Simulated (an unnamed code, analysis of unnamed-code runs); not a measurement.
# Li vacancy with H in LiTaO3: local vibrational mode against experiment, part 2 of 2

Subject: Li vacancy with H in LiTaO3. Wanted: its local vibrational mode, in one set-up (PBE, 80-site cell, PBE lattice, 420 eV, k: the single point 1/4 1/4 1/4). The model is a cell of 80 host atoms with 1 Li taken out and 1 H put in. The frequencies come from force constants among the defect atom and its neighbours, with the masses of the isotopes named. A local or semilocal functional is the cheapest first rung.

unnamed code; PBE, 80-site cell, PBE lattice, 420 eV, k: the single point 1/4 1/4 1/4.

So far: Set-up; Relaxation, charge 0.

## (2) Relaxation, charge 0 (continued)

Level of this step: plane-wave PAW DFT, PBE; relaxation of all atoms of a defect supercell (unnamed code).

Relaxation path:

| step | energy less that of the first step (eV) | largest force component (eV/Å) |
| --- | --- | --- |
| 1 | 0.0000 | 2.5088 |
| 2 | -0.7295 | 0.9001 |
| 3 | -0.8262 | 0.5822 |
| 4 | -0.8800 | 0.2820 |
| 5 | -0.9032 | 0.1187 |
| 6 | -0.8985 | 0.1179 |
| 7 | -0.9127 | 0.0572 |
| 8 | -0.9133 | 0.0354 |
| 9 | -0.9136 | 0.0149 |
| 10 | -0.9138 | 0.0070 |

Relaxation step 6 was tried and not accepted.

The atoms that moved most (Å, from the sites as typed, ahead of the random displacement):

| atom | dx | dy | dz | length |
| --- | --- | --- | --- | --- |
| H80 | 0.093 | 0.070 | 0.248 | 0.274 |
| Ta13 | 0.079 | -0.130 | 0.086 | 0.175 |
| Li62 | -0.013 | 0.002 | 0.116 | 0.117 |
| Li1 | -0.016 | -0.100 | 0.009 | 0.102 |
| O37 | 0.048 | 0.070 | 0.018 | 0.087 |
| O65 | -0.026 | 0.080 | 0.019 | 0.086 |
| O56 | 0.072 | -0.038 | 0.023 | 0.084 |
| Ta34 | -0.045 | 0.026 | -0.055 | 0.076 |

The atoms nearest to the centre after the run:

| atom | distance (Å) |
| --- | --- |
| H80 | 1.102 |
| O37 | 2.005 |
| O56 | 2.156 |
| O65 | 2.157 |
| O60 | 2.347 |
| O68 | 2.351 |
| O39 | 2.360 |
| Ta3 | 2.994 |
| Ta64 | 3.023 |
| Ta54 | 3.042 |

Neighbours of the added atoms: H80: O37 0.98, O56 2.57, Ta13 2.63 Å.

Read from the output:

```yaml
free_energy: -189334.9177 eV
```

The relaxation ends 11 meV an atom lower than the displaced start, with a largest force component of 0.0070 eV/Å.

## (3) Local vibrational modes

A local mode lives on the defect and the atoms next to it, so only the sites listed in the input are displaced, which costs far fewer SCF runs than the whole cell would.

This step: plane-wave PAW DFT, PBE; finite-displacement force constants among the atoms nearest to a defect, the others at rest.

modes/input.yaml reads:

```yaml
crystal:
  lattice:
    - [5.1915499, 2.9973427, 9.28150886]
    - [-5.1915499, 2.9973427, 9.28150886]
    - [0.0, -5.99468549, 9.28150882]
  atoms:
    - { symbol: Li, position: [0.351936775, 0.355038741, 0.370175861] }
    - { symbol: Li, position: [0.11343528, 0.106394947, 0.104135519] }
    - { symbol: Ta, position: [0.499811247, 0.500014715, 0.500645088] }
[... 30 atom lines left out ...]
    - { symbol: Ta, position: [0.244938751, 0.753543783, 0.744895568] }
[... 2 atom lines left out ...]
    - { symbol: O, position: [0.44967902, 0.636443481, 0.811599874] }
[... 1 atom line left out ...]
    - { symbol: O, position: [0.379490296, 0.692950553, 0.567409797] }
[... 14 atom lines left out ...]
    - { symbol: Ta, position: [0.746398607, 0.253649202, 0.747352579] }
[... 1 atom line left out ...]
    - { symbol: O, position: [0.824402212, 0.432268867, 0.641638953] }
[... 3 atom lines left out ...]
    - { symbol: O, position: [0.565413798, 0.382391314, 0.692615722] }
[... 3 atom lines left out ...]
    - { symbol: Ta, position: [0.746817997, 0.745963674, 0.255100639] }
    - { symbol: O, position: [0.639214777, 0.826356854, 0.43228152] }
[... 1 atom line left out ...]
    - { symbol: O, position: [0.939468614, 0.635869987, 0.319611572] }
    - { symbol: O, position: [0.691533659, 0.565597619, 0.381763449] }
[... 11 atom lines left out ...]
    - { symbol: H, position: [0.544340074, 0.627164108, 0.718762418] }
basis:
  ecutwfc: 420
  xc_grid: 2
hamiltonian:
  xc: pbe
kpoints:
  mp_grid: { grid: [1, 1, 1], shift: [0.25, 0.25, 0.25] }
scf:
  occupations: { method: fermi_dirac, width: 0.01 }
  max_iter: 120
output: {}
checkpoint:
  read: "../relax.run"
phonons:
  supercell: [1, 1, 1]
  displaced_sites: [12, 36, 55, 64, 79]
```

On the command line:

```sh
> dft run input.yaml --threads 2 --pin off --max-ram 4710MiB --backend cpu --events-out ev --progress --plain --runs-dir out
```

Numbers of over 12 decimals in the logs are rounded to 6 here.

Output:

```text
[...]
Crystal: 80 atoms, lattice volume = 866.569 Å³
Basis set: ecut = 420 eV, 16993 PW (Γ), exchange–correlation on 150×150×150 points (8 copies of the dense FFT grid, shifted against one another)
Bands: 351, of which v1, the nominal top of the filled ones, is band 271 counted from 1 (270 counted from 0)
Symmetry: 1 space group operations
k-points: 1
[...]
Stability of the state it starts from, as read at its close in the unpolarized treatment: not read negative (Ritz values of 1 − χ₀K, real part plus size of imaginary part, from 1.1 to 1.3, by its mixing steps under no symmetry)
[...]
iter 1 solved again at ethr=1.36e-12 eV; its pass at ethr=3.10e-3 eV (dr2=7.39e-9 eV) is discarded
[...]
SCF iter   4: F=-189334.917658 eV  HF=-189334.917658 eV  |F-HF|=5.82e-11  |Δ(HF+E_count)|=   1.28e-9  Δρ=7.07e-8  dr2=5.96e-11  ethr=1.00e-12  ⟨swp⟩=3.0  Hψ=1262  notcnv=0
[...]
symmetry images taken by strict's conditions (phonons.symmetry_images: auto; settled by no image being taken that strict refuses)
  force constants formed among 5 of 80 sites (Ta 12, O 36, O 55, O 64, H 79); the other 75 at rest. The modes move the named sites alone.
  the frequencies, the zero-point energy and the sums are of the block with the acoustic sum rule laid on its rows. Row sums over every site: 1.5e-4 eV/Å² at the most
  transpose residual: 4.9e-4 eV/Å²
  largest component of a force at the reference: 6.1e-3 eV/Å on a named site, 7.0e-3 eV/Å on a site at rest
  frequencies among the named sites at Γ of the cell (cm⁻¹): 189.43 208.25 219.48 244.43 294.77 299.92 339.43 357.13 361.55 490.51 505.31 698.44 702.64 951.83 3589.00
  unstable modes among the named sites: 0
  frequencies as built, with no sum rule (cm⁻¹): 189.43 208.25 219.48 244.42 294.77 299.92 339.43 357.13 361.55 490.50 505.28 698.44 702.64 951.80 3589.00
  zero-point energy: 0.585957 eV/cell   skipped modes (ω ≤ 0): 0
  not written: the harmonic force-constant file, the file of eigenvectors (these modes' are written with the force constants), the density of states and the dispersion, which are of every site
[key lines of the parts left out:]
SCF converged after 4 iterations
Free energy (F): -189334.917658 eV
Fermi energy:    9.279225 eV
```

Run time: 16 min. Hardware: 2 threads of Arm Neoverse V2, shared host; peak memory 1.9 GiB; 31 min of CPU time.

Reading the cycles: dr2 is the Hartree energy of the density residual (eV), the measure of convergence; HF is the Harris–Foulkes estimate of the energy, which meets the free energy F at convergence.

Numbers from this step:

```
free energy : -189334.9177 eV
```

The modes with the largest weight on the probed atoms (the light atom of a pair), for the masses of each isotope. Modes of the displaced atoms (local only where they lie over the host's phonons):

| isotopes | mode (cm⁻¹) | share of the defect atoms |
| --- | --- | --- |
| H | 3589 | 0.942 |
| H | 951.9 | 0.923 |
| H | 505.3 | 0.851 |
| D | 2612 | 0.889 |
| D | 711.2 | 0.582 |
| D | 390.7 | 0.569 |

## (4) What came out

- distance from the defect atom to its nearest neighbour: 0.978 Å
- O-H stretch, 1H: 3589 cm⁻¹
- time of the whole chain: 22 min on 2 threads

What this shows: O-H stretch, 1H: computed 3589 cm⁻¹, measured 3475 cm⁻¹; 114 cm⁻¹ (3 %) above the measurement. The computed value is harmonic, while the measured line is the anharmonic fundamental, which for X–H stretches usually lies a few per cent lower. Only the named neighbours move, so modes near the host's band are approximate.

[Logs are printed without paths, hosts, clocks, repeated set-up lines and the standing remarks that a program may print on its own settings, such as how far it seeks lower states.]

[Hosts, paths, dates, database ids (printed as entryN), source tags and the programs' standing remarks are cut or masked in the printed files.]

[For some hosts the program warned that the k-mesh of the response run may be too coarse for force constants and the static dielectric constant; such warnings are not shown here.]
